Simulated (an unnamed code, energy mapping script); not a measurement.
# Fe2As: J from the energies of magnetic orders

How strongly do the moments of Fe2As couple under PBE? The plan is to run several orders and fit a Heisenberg model.

Program: the unnamed code. Level of theory: PBE; plane waves, collinear spin, no spin–orbit coupling. Results are calculated unless marked as measured.

The database entry behind the starting cell is an old determination (1935), so it need not match the best structure at ambient conditions.

In doubt: warnings of the run leave room for a lower electronic state (step 4), so energies may not be the lowest and differences between runs may mislead.

## Step 1: The structure

It takes space group P4/nmm (No. 129, tetragonal). The conventional cell has a = 3.627 Å, b = 3.627 Å, c = 5.973 Å, α = 90.00°, β = 90.00°, γ = 90.00°. Fe has 4 As at 2.41 Å and 8 Fe at 2.56 to 2.68 Å nearest. Nearest to Fe lie 5 As at 2.42 to 2.59 Å and 4 Fe at 2.68 Å. As has 9 Fe at 2.41 to 2.59 Å nearest. Farther neighbours are not listed.

No correction acts on the open shell here, which makes this the cheap baseline.

## Step 2: A first run with parallel moments

One run in the crystal's own cell, under PBE with U = 4.05 eV on Fe d, ortho-atomic projectors, shows which elements keep a moment. Transition or f elements with 0.3 μB or more enter the spin model; moments induced on other atoms do not.

File input.yaml:

```yaml
crystal:
  lattice:
    - [3.627, 0.0, 0.0]
    - [0.0, 3.627, 0.0]
    - [0.0, 0.0, 5.973]
  atoms:
    - { symbol: Fe, position: [0.0, 0.0, 0.0], spin: 2.8 }
    - { symbol: Fe, position: [0.5, 0.5, 0.0], spin: 2.8 }
    - { symbol: Fe, position: [0.0, 0.5, 0.33], spin: 2.8 }
    - { symbol: Fe, position: [0.5, 0.0, 0.67], spin: 2.8 }
    - { symbol: As, position: [0.0, 0.5, 0.735] }
    - { symbol: As, position: [0.5, 0.0, 0.265] }
magnetization:
  spin_polarized: true
kpoints:
  mp_grid: { grid: [8, 8, 5] }
hamiltonian:
  xc: pbe
  hubbard:
    sites: [{ species: Fe, l: d, u_eff: 4.05 }]
    projectors: ortho-atomic
scf:
  occupations: { method: fermi_dirac, width: 0.1 }
output:
  eigenvalues: true
```

Launch:

```console
$ dft run input.yaml --threads 4 --pin off --max-ram 14336MiB --backend cpu --events-out ev --progress --plain --runs-dir out
```

Numbers of over 12 decimals in the logs are rounded to 6 here.

The log of the run:

```text
Engine: dft, aarch64-unknown-linux-gnu
Pseudopotentials: kind: paw
Pseudopotential: Fe, paw, valence charge 16, recommended cutoff 420 eV (normal), Fe.paw
Pseudopotential: As, paw, valence charge 15, recommended cutoff 420 eV (normal), As.paw
Functional definition: PBE
  parameter kappa = 0.804
  parameter beta = 0.066725
  exchange = pbe_x(kappa = kappa, mu = beta*pi^2/3)
  correlation = pbe_c(beta = beta)
Crystal: 6 atoms, lattice volume = 78.576 Å³
Basis set: ecut = 420 eV, 1523 PW (Γ)
Bands: 64, of which v1, the nominal top of the filled ones, is band 47 counted from 1 (46 counted from 0)
Symmetry: 16 space group operations
Space group: P4/nmm (ITA 129), of the structure as read, at distance tolerance 4.3e-5 Å
Magnetic group: BNS 129.411 (UNI 1071), of the structure as read, at distance tolerance 4.3e-5 Å
k-points: 45 of 320
Non-local potential: Fe, projectors of the file, l = 0: 3, l = 1: 2, l = 2: 3, l = 3: 1
Non-local potential: As, projectors of the file, l = 0: 2, l = 1: 2, l = 2: 3, l = 3: 1
PAW form: soft (Blöchl's): semilocal exchange-correlation on the pseudo side does not see the compensation charge
PAW one-centre angular grid: Fe, 590 points (default); XC on 64 Gauss nodes
PAW one-centre angular grid: As, 590 points (default); XC on 64 Gauss nodes
Initial density: superposition of atomic densities (chi_scale 0.1, normalization cell)
Starting moments: Σ|m| = 11.2 μB on 4 of 6 sites
Initial wavefunctions: pseudopotential atomic-orbital guess
Functional: x = pbe(κ = 0.804, μ = 0.219515), c = pbe(β = 0.066725)
SCF iter   1: F=—  HF=-27622.323006 eV  |F-HF|=—  |Δ(HF+E_count)|=         —  Δρ=9.37e-2 (↑3.97e-2 ↓9.37e-2)  dr2=1.63e1  dr2_m=2.18e0  M=10.941 μB ∫|m|=11.316 μB  β_m=0.30  ethr=3.10e-3  ⟨swp⟩=5.2  Hψ=18761  notcnv=0  defer=35
preconditioner: auto → Kerker (q_TF=auto, 2.811 Å⁻¹)  [metal: Δε(μ)=0.012 eV  Ē_g=9.705 eV  σ=0.100 eV  W_gap=0.03  n_scr=36 (ndim 8)  ℏωp=27.1 eV  f_vac=0.000  D(μ)=5.37/eV (n_scr^D=50)]
spin=Collinear: Kerker preconditioning applied to the charge; magnetization (m = ρ↑ − ρ↓) channel mixes plain (no charge-response kernel on spin).
SCF iter   2: F=—  HF=-27622.758076 eV  |F-HF|=—  |Δ(HF+E_count)|=   4.35e-1  Δρ=5.64e-2 (↑4.03e-2 ↓5.64e-2)  dr2=4.49e0  dr2_m=3.79e-1  M=11.005 μB ∫|m|=11.410 μB  β_m=1.00  ethr=3.10e-3  ⟨swp⟩=3.0  Hψ=9637  notcnv=0  defer=363
SCF iter   3: F=—  HF=-27622.845409 eV  |F-HF|=—  |Δ(HF+E_count)|=   8.73e-2  Δρ=3.69e-2 (↑2.17e-2 ↓3.69e-2)  dr2=2.52e0  dr2_m=4.80e-1  M=11.191 μB ∫|m|=11.818 μB  β_m=0.30  ethr=3.10e-3  ⟨swp⟩=2.6  Hψ=8090  notcnv=0  defer=364
SCF iter   4: F=—  HF=-27622.910526 eV  |F-HF|=—  |Δ(HF+E_count)|=   6.51e-2  Δρ=2.33e-2 (↑1.22e-2 ↓2.33e-2)  dr2=6.35e-1  dr2_m=2.05e-1  M=11.362 μB ∫|m|=11.960 μB  β_m=0.30  ethr=2.68e-3  ⟨swp⟩=2.0  Hψ=7389  notcnv=0  defer=368
[...]
SCF iter   9: F=—  HF=-27623.448871 eV  |F-HF|=—  |Δ(HF+E_count)|=   1.01e-1  Δρ=5.30e-3 (↑2.40e-3 ↓5.30e-3)  dr2=1.00e-2  dr2_m=5.74e-3  M=11.427 μB ∫|m|=12.075 μB  β_m=0.82  ethr=1.11e-5  ⟨swp⟩=2.0  Hψ=10582  notcnv=0  defer=356
[...]
SCF 1 converged in 29 iterations: F = -27623.819049 eV  dr2 = 2.09e-8
[...]
Symmetry: 8 space group operations
k-points: 75 of 320
[...]
Starting moments: Σ|m| = 11.2 μB on 4 of 6 sites; this step starts from the density that it was given
[...]
spin=Collinear: Kerker preconditioning applied to the charge; magnetization (m = ρ↑ − ρ↓) channel mixes plain (no charge-response kernel on spin).
[...]
SCF 2 converged in 6 iterations: F = -27623.819050 eV  dr2 = 5.14e-9
an SCF from another whole filling of 2 corrected shells (2 electrons), with 8 of the crystal's symmetry operations given up (75 k-points in place of 45), reached no lower state that the run goes on to. This is no proof of a minimum. Whole fillings of corrected shells: 1 of 1 tried, 0 with no close
k-points: 63 of 320
[...]
spin=Collinear: Kerker preconditioning applied to the charge; magnetization (m = ρ↑ − ρ↓) channel mixes plain (no charge-response kernel on spin).
[...]
SCF 3 converged in 7 iterations: F = -27623.848436 eV  dr2 = 3.59e-9
[...]
spin=Collinear: Kerker preconditioning applied to the charge; magnetization (m = ρ↑ − ρ↓) channel mixes plain (no charge-response kernel on spin).
[...]
SCF 4 converged in 2 iterations: F = -27623.848436 eV  dr2 = 2.33e-9
Symmetry: 4 space group operations
k-points: 63 of 320 (time reversal used)
[...]
spin=Collinear: Kerker preconditioning applied to the charge; magnetization (m = ρ↑ − ρ↓) channel mixes plain (no charge-response kernel on spin).
[...]
SCF 5 converged in 6 iterations: F = -27624.098553 eV  dr2 = 2.86e-8
[...]
spin=Collinear: Kerker preconditioning applied to the charge; magnetization (m = ρ↑ − ρ↓) channel mixes plain (no charge-response kernel on spin).
[...]
SCF 6 converged in 2 iterations: F = -27624.098553 eV  dr2 = 1.32e-8
[...]
Symmetry: 2 space group operations
k-points: 93 of 320 (time reversal used)
[...]
spin=Collinear: Kerker preconditioning applied to the charge; magnetization (m = ρ↑ − ρ↓) channel mixes plain (no charge-response kernel on spin).
[...]
SCF 7 converged in 9 iterations: F = -27624.152570 eV  dr2 = 7.81e-9
[...]
spin=Collinear: Kerker preconditioning applied to the charge; magnetization (m = ρ↑ − ρ↓) channel mixes plain (no charge-response kernel on spin).
[...]
SCF 8 converged in 2 iterations: F = -27624.152570 eV  dr2 = 4.29e-10
Symmetry: 1 space group operations
k-points: 162 of 320 (time reversal used)
[...]
spin=Collinear: Kerker preconditioning applied to the charge; magnetization (m = ρ↑ − ρ↓) channel mixes plain (no charge-response kernel on spin).
[...]
SCF 9 converged in 7 iterations: F = -27624.162365 eV  dr2 = 2.00e-8
[...]
spin=Collinear: Kerker preconditioning applied to the charge; magnetization (m = ρ↑ − ρ↓) channel mixes plain (no charge-response kernel on spin).
[...]
SCF 10 converged in 2 iterations: F = -27624.162365 eV  dr2 = 2.51e-9
```

Elapsed: 14 min, on 4 threads of Arm Neoverse V2, shared host; peak memory 5.3 GiB.

In the SCF lines HF is the Harris–Foulkes energy and dr2 the Hartree energy of the density residual, in eV; the loop may stop once dr2 is under the threshold and the program's other checks hold. Hψ counts applications of the Hamiltonian.

The run was stopped unfinished when the time set aside for it ran out, so what it printed is not taken as a result.

## Step 3: Run 1 (parallel; cell A, 6 atoms)

Each cell gets its own parallel run on the same mesh, so that most of the mesh error cancels in the differences.

Changes to input.yaml since step 2:

```diff
@@ -18,5 +18,2 @@
   xc: pbe
-  hubbard:
-    sites: [{ species: Fe, l: d, u_eff: 4.05 }]
-    projectors: ortho-atomic
 scf:
@@ -25 +22,5 @@
   eigenvalues: true
+  write_density: true
+  write_potential: true
+  elf: true
+  volumetric_format: npy
```

The log of the run:

```text
[...]
Crystal: 6 atoms, lattice volume = 78.576 Å³
Basis set: ecut = 420 eV, 1523 PW (Γ)
Bands: 64, of which v1, the nominal top of the filled ones, is band 47 counted from 1 (46 counted from 0)
Symmetry: 16 space group operations
[...]
k-points: 45 of 320
[...]
Starting moments: Σ|m| = 11.2 μB on 4 of 6 sites
[...]
SCF iter   1: F=—  HF=-27631.917941 eV  |F-HF|=—  |Δ(HF+E_count)|=         —  Δρ=9.90e-2 (↑9.90e-2 ↓6.93e-2)  dr2=3.07e0  dr2_m=4.58e0  M=7.808 μB ∫|m|=8.321 μB  β_m=0.30  ethr=3.10e-3  ⟨swp⟩=5.2  Hψ=18576  notcnv=0  defer=28
[...]
SCF iter  18: F=-27634.609334 eV  HF=-27634.609334 eV  |F-HF|=3.73e-9  |Δ(HF+E_count)|=  9.17e-10  Δρ=1.70e-6 (↑4.90e-7 ↓1.70e-6)  dr2=3.87e-9  dr2_m=3.17e-10  M=6.636 μB ∫|m|=7.296 μB  ethr=2.22e-11  ⟨swp⟩=7.4  Hψ=19123  notcnv=0
SCF 1 converged in 18 iterations: F = -27634.609334 eV  dr2 = 3.87e-9
[...]
SCF converged after 18 iterations
Magnetization: 6.6361 μB (50.3181 up, 43.6819 down)
Absolute magnetization: 7.2965 μB (∫|ρ↑−ρ↓|, with the PAW one-centre terms)
[...]
Per-site moments (μB) at R_I (Å): [(1.081649, 0.992933), (1.081649, 0.992933), (2.313402, 0.9978643125), (2.313402, 0.997864), (-0.053974, 0.992933), (-0.053974, 0.992933)]
Free energy (F): -27634.609334 eV
[...]
Internal energy: -27634.391578 eV  (E = F + TS)
E sigma→0 (E₀):  -27634.500456 eV
Entropy (-TS):   -0.217756 eV (-36.293 meV/atom)
Fermi energy:    17.313508 eV
[...]
--- Band table (eV; the first three rows and the last of 90) ---
  k-point 0 ↑: bands = [... 43 lower, 15.6930, 15.9741, 15.9741, 16.5579, 16.6166, 16.6166, 16.7942, 17.7977, ... 13 higher]
  k-point 1 ↑: bands = [... 43 lower, 15.5802, 15.8255, 15.8255, 16.5847, 16.7938, 16.9643, 16.9643, 17.7977, ... 13 higher]
  k-point 2 ↑: bands = [... 43 lower, 15.2797, 15.6237, 15.6237, 16.6251, 16.7931, 17.6006, 17.6006, 17.7977, ... 13 higher]
  k-point 44 ↓: bands = [... 43 lower, 17.1496, 17.4024, 17.4024, 18.0344, 18.0344, 18.2309, 18.2309, 18.3781, ... 13 higher]
```

The job ended after 15 s (4 threads; peak memory 0.69 GiB).

Spin moment in the sphere by atom:

```tsv
atom	spin moment in the sphere (μB)
Fe1	1.08
Fe2	1.08
Fe3	2.31
Fe4	2.31
As5	-0.05
As6	-0.05
```

The run ends ferromagnetic.

Spin density in the ac plane at fractional y = 0.000, with atoms of Fe and As within 0.2 Å of it.

Ten even steps from '_' (0.0 e/Å³) to '@' (5.0 e/Å³), each cell a mean:
```
--::____________________..::
..__________________________
____________________________
____________________________
____________________________
__________..::--::__________
__________::**%%==..________
__________::##@@++..________
__________..==++--..________
____________......__________
____________________________
____________________________
____________________________
____________________________
____________________________
____________________________
____________________________
____________________________
____________________________
____________________________
____________________________
::..____________________..::
++--..__________________..--
```
Columns run along a (3.6 Å), rows up along c (6.0 Å). Atoms in or near the plane, at fractional coordinates: Fe at (0.00, 0.00), Fe at (0.50, 0.67), As at (0.50, 0.26).

ELF in the ac plane at fractional y = 0.000, with atoms of Fe and As within 0.2 Å of it. It is the smooth field of the valence electrons, not physical close to the nuclei.

Ten even steps from '_' (0.09) to '@' (0.87), each cell a mean:
```
%%##==..............__::++##
**==::....::::..::::....--++
::::....::::......::::....::
......::::..______..::::....
....::::....::::::....::::..
..........--++**++--........
......__::++%%@@##==..__....
________::**@@@@%%++::______
________..==##%%**==..______
__________::====--::________
______..__............______
____..::::----------::..____
____..--++**********++--..__
__..::++**##########**==::__
__..--++****====++****++--..
..::==++**==....::++**++--..
..::==**++--......==**++==::
..::==****--......==**++--::
....::++**++----==++**==::..
......--++**++++++**++::....
++==::..--==++++++==::..::==
%%**==....--------::..::==##
@@%%++......::::::..__::**@@
```
Columns run along a (3.6 Å), rows up along c (6.0 Å). Atoms in or near the plane, at fractional coordinates: Fe at (0.00, 0.00), Fe at (0.50, 0.67), As at (0.50, 0.26).

## Step 4: Compensated +−+− start in cell A (6 atoms)

This order reverses 2 of the 2 neighbours at 2.56 Å and 2 of the 4 neighbours at 2.68 Å, counted for an average magnetic atom.

input.yaml, the sections that differ from step 3:

```yaml
crystal:
  lattice:
    - [3.627, 0.0, 0.0]
    - [0.0, 3.627, 0.0]
    - [0.0, 0.0, 5.973]
  atoms:
    - { symbol: Fe, position: [0.0, 0.0, 0.0], spin: 2.8 }
    - { symbol: Fe, position: [0.5, 0.5, 0.0], spin: -2.8 }
    - { symbol: Fe, position: [0.0, 0.5, 0.33], spin: 2.8 }
    - { symbol: Fe, position: [0.5, 0.0, 0.67], spin: -2.8 }
    - { symbol: As, position: [0.0, 0.5, 0.735] }
    - { symbol: As, position: [0.5, 0.0, 0.265] }
# magnetization, kpoints, hamiltonian, scf, output: as in step 3
```

The log of the run:

```text
[...]
Crystal: 6 atoms, lattice volume = 78.576 Å³
Basis set: ecut = 420 eV, 1523 PW (Γ)
Bands: 64, of which v1, the nominal top of the filled ones, is band 47 counted from 1 (46 counted from 0)
Symmetry: 4 space group operations
[...]
k-points: 75 of 320 (time reversal used)
[...]
Starting moments: Σ|m| = 11.2 μB on 4 of 6 sites
Starting magnetic order: antiferromagnet; an inversion exchanges its spin sublattices: spin-degenerate at every k-point
[...]
SCF iter   1: F=—  HF=-27631.609413 eV  |F-HF|=—  |Δ(HF+E_count)|=         —  Δρ=8.13e-2 (↑8.13e-2 ↓8.13e-2)  dr2=3.40e0  dr2_m=4.08e0  M=0.000 μB ∫|m|=8.461 μB  β_m=0.30  ethr=3.10e-3  ⟨swp⟩=5.2  Hψ=31469  notcnv=0  defer=85
[...]
SCF iter  31: F=-27634.381287 eV  HF=-27634.381287 eV  |F-HF|=2.87e-8  |Δ(HF+E_count)|=   2.28e-9  Δρ=3.69e-6 (↑2.05e-6 ↓3.69e-6)  dr2=2.98e-8  dr2_m=1.07e-9  M=3.500 μB ∫|m|=8.195 μB  ethr=5.55e-12  ⟨swp⟩=7.1  Hψ=30518  notcnv=0
SCF 1 converged in 31 iterations: F = -27634.381287 eV  dr2 = 2.98e-8
[...]
SCF 2 converged in 19 iterations: F = -27634.609334 eV  dr2 = 6.37e-8
WARN: the run's close named another order or size of the moments than the input gives or it holds, and an SCF from ferromagnetic starting moments (2.80, 2.80, 2.80, 2.80, 0.00, 0.00 Bohr magnetons, atom by atom) closed 228.05 meV lower in free energy than the state that the run had reached: every number and product of the report is of that SCF, unless a later one, a look outside its group or a two-sided probe led on  [...]
SCF converged after 19 iterations
Magnetization: 6.6361 μB (50.3180 up, 43.6820 down)
Absolute magnetization: 7.2965 μB (∫|ρ↑−ρ↓|, with the PAW one-centre terms)
[...]
Per-site moments (μB) at R_I (Å): [(1.081650, 0.992933), (1.081652, 0.992933), (2.313392, 0.9978643125), (2.313394, 0.997864), (-0.053973, 0.992933), (-0.053973, 0.992933)]
Free energy (F): -27634.609334 eV
[...]
Internal energy: -27634.391577 eV  (E = F + TS)
E sigma→0 (E₀):  -27634.500455 eV
Entropy (-TS):   -0.217757 eV (-36.293 meV/atom)
Fermi energy:    17.313505 eV
[...]
--- Band table (eV; the first three rows and the last of 150) ---
  k-point 0 ↑: bands = [... 43 lower, 15.6930, 15.9741, 15.9741, 16.5579, 16.6166, 16.6166, 16.7942, 17.7977, ... 13 higher]
  k-point 1 ↑: bands = [... 43 lower, 15.5802, 15.8255, 15.8255, 16.5848, 16.7939, 16.9643, 16.9643, 17.7977, ... 13 higher]
  k-point 2 ↑: bands = [... 43 lower, 15.2797, 15.6237, 15.6237, 16.6251, 16.7931, 17.6006, 17.6006, 17.7977, ... 13 higher]
  k-point 74 ↓: bands = [... 43 lower, 17.1496, 17.4024, 17.4024, 18.0344, 18.0344, 18.2309, 18.2309, 18.3781, ... 13 higher]
```

The job ended after 1.7 min (4 threads; peak memory 0.82 GiB; 6.8 min of CPU time).

Spin moment in the sphere by atom:

```tsv
atom	spin moment in the sphere (μB)
Fe1	1.08
Fe2	1.08
Fe3	2.31
Fe4	2.31
As5	-0.05
As6	-0.05
```

The run ends ferromagnetic, not as typed: a moment turned or collapsed in the SCF or in the program's search for a lower state.

Spin density in the ac plane at fractional y = 0.000, with atoms of Fe and As within 0.2 Å of it.

Ten even steps from '_' (0.0 e/Å³) to '@' (5.0 e/Å³), each cell a mean:
```
--::____________________..::
..__________________________
____________________________
____________________________
____________________________
__________..::--::__________
__________::**%%==..________
__________::##@@++..________
__________..==++--..________
____________......__________
____________________________
____________________________
____________________________
____________________________
____________________________
____________________________
____________________________
____________________________
____________________________
____________________________
____________________________
::..____________________..::
++--..__________________..--
```
Columns run along a (3.6 Å), rows up along c (6.0 Å). Atoms in or near the plane, at fractional coordinates: Fe at (0.00, 0.00), Fe at (0.50, 0.67), As at (0.50, 0.26).

ELF in the ac plane at fractional y = 0.000, with atoms of Fe and As within 0.2 Å of it. It is the smooth field of the valence electrons, not physical close to the nuclei.

Values, 23 rows by 14 columns, each cell a mean:
```
0.78 0.67 0.44 0.21 0.17 0.23 0.24 0.24 0.24 0.21 0.16 0.27 0.50 0.71
0.56 0.46 0.30 0.18 0.21 0.26 0.24 0.24 0.25 0.25 0.19 0.20 0.34 0.49
0.30 0.25 0.19 0.21 0.27 0.26 0.20 0.18 0.21 0.27 0.26 0.19 0.20 0.27
0.17 0.18 0.22 0.29 0.26 0.18 0.15 0.15 0.16 0.20 0.27 0.27 0.20 0.17
0.21 0.23 0.27 0.25 0.19 0.22 0.29 0.32 0.27 0.20 0.20 0.27 0.26 0.23
0.23 0.24 0.23 0.18 0.21 0.38 0.55 0.60 0.50 0.33 0.19 0.19 0.24 0.24
0.20 0.20 0.18 0.15 0.28 0.53 0.76 0.82 0.70 0.46 0.24 0.15 0.19 0.20
0.15 0.15 0.14 0.15 0.30 0.56 0.79 0.86 0.74 0.49 0.25 0.13 0.15 0.15
0.12 0.13 0.13 0.13 0.24 0.46 0.66 0.71 0.61 0.40 0.21 0.12 0.13 0.12
0.10 0.11 0.12 0.13 0.16 0.28 0.41 0.44 0.38 0.25 0.15 0.12 0.12 0.11
0.09 0.10 0.14 0.17 0.16 0.17 0.20 0.21 0.19 0.17 0.17 0.16 0.13 0.10
0.09 0.11 0.17 0.26 0.32 0.34 0.34 0.34 0.34 0.34 0.31 0.23 0.15 0.10
0.10 0.13 0.23 0.39 0.52 0.59 0.62 0.63 0.62 0.58 0.50 0.34 0.20 0.12
0.12 0.17 0.31 0.51 0.61 0.65 0.66 0.65 0.66 0.65 0.59 0.45 0.27 0.15
0.15 0.22 0.37 0.54 0.60 0.58 0.47 0.43 0.50 0.60 0.60 0.50 0.33 0.19
0.20 0.27 0.42 0.55 0.57 0.43 0.24 0.20 0.28 0.48 0.58 0.52 0.38 0.24
0.23 0.30 0.45 0.56 0.55 0.34 0.18 0.23 0.19 0.41 0.56 0.53 0.41 0.28
0.23 0.28 0.43 0.55 0.56 0.40 0.20 0.18 0.24 0.46 0.57 0.52 0.39 0.26
0.17 0.20 0.31 0.51 0.57 0.52 0.39 0.34 0.42 0.55 0.57 0.45 0.28 0.19
0.24 0.21 0.20 0.35 0.51 0.56 0.53 0.52 0.54 0.56 0.49 0.28 0.19 0.22
0.51 0.42 0.27 0.21 0.34 0.47 0.50 0.50 0.49 0.45 0.30 0.20 0.30 0.45
0.75 0.63 0.41 0.20 0.22 0.34 0.39 0.39 0.38 0.31 0.19 0.25 0.47 0.67
0.87 0.75 0.50 0.23 0.17 0.24 0.28 0.28 0.27 0.22 0.16 0.30 0.57 0.79
```
Columns run along a (3.6 Å), rows up along c (6.0 Å). Atoms in or near the plane, at fractional coordinates: Fe at (0.00, 0.00), Fe at (0.50, 0.67), As at (0.50, 0.26).

[end of part 1 of 2]

[Logs and program files are shortened in this print: banners, set-up blocks, solver, clock and traceback lines can be left out without a mark of their own.]

[Logs are printed without paths, hosts, clocks, repeated set-up lines and the standing remarks that a program may print on its own settings, such as how far it seeks lower states.]

[Hosts, paths, dates, database ids (printed as entryN), source tags and the programs' standing remarks are cut or masked in the printed files.]

[Where a cell is said to come from a database of computed structures, the database is the Materials Project.]
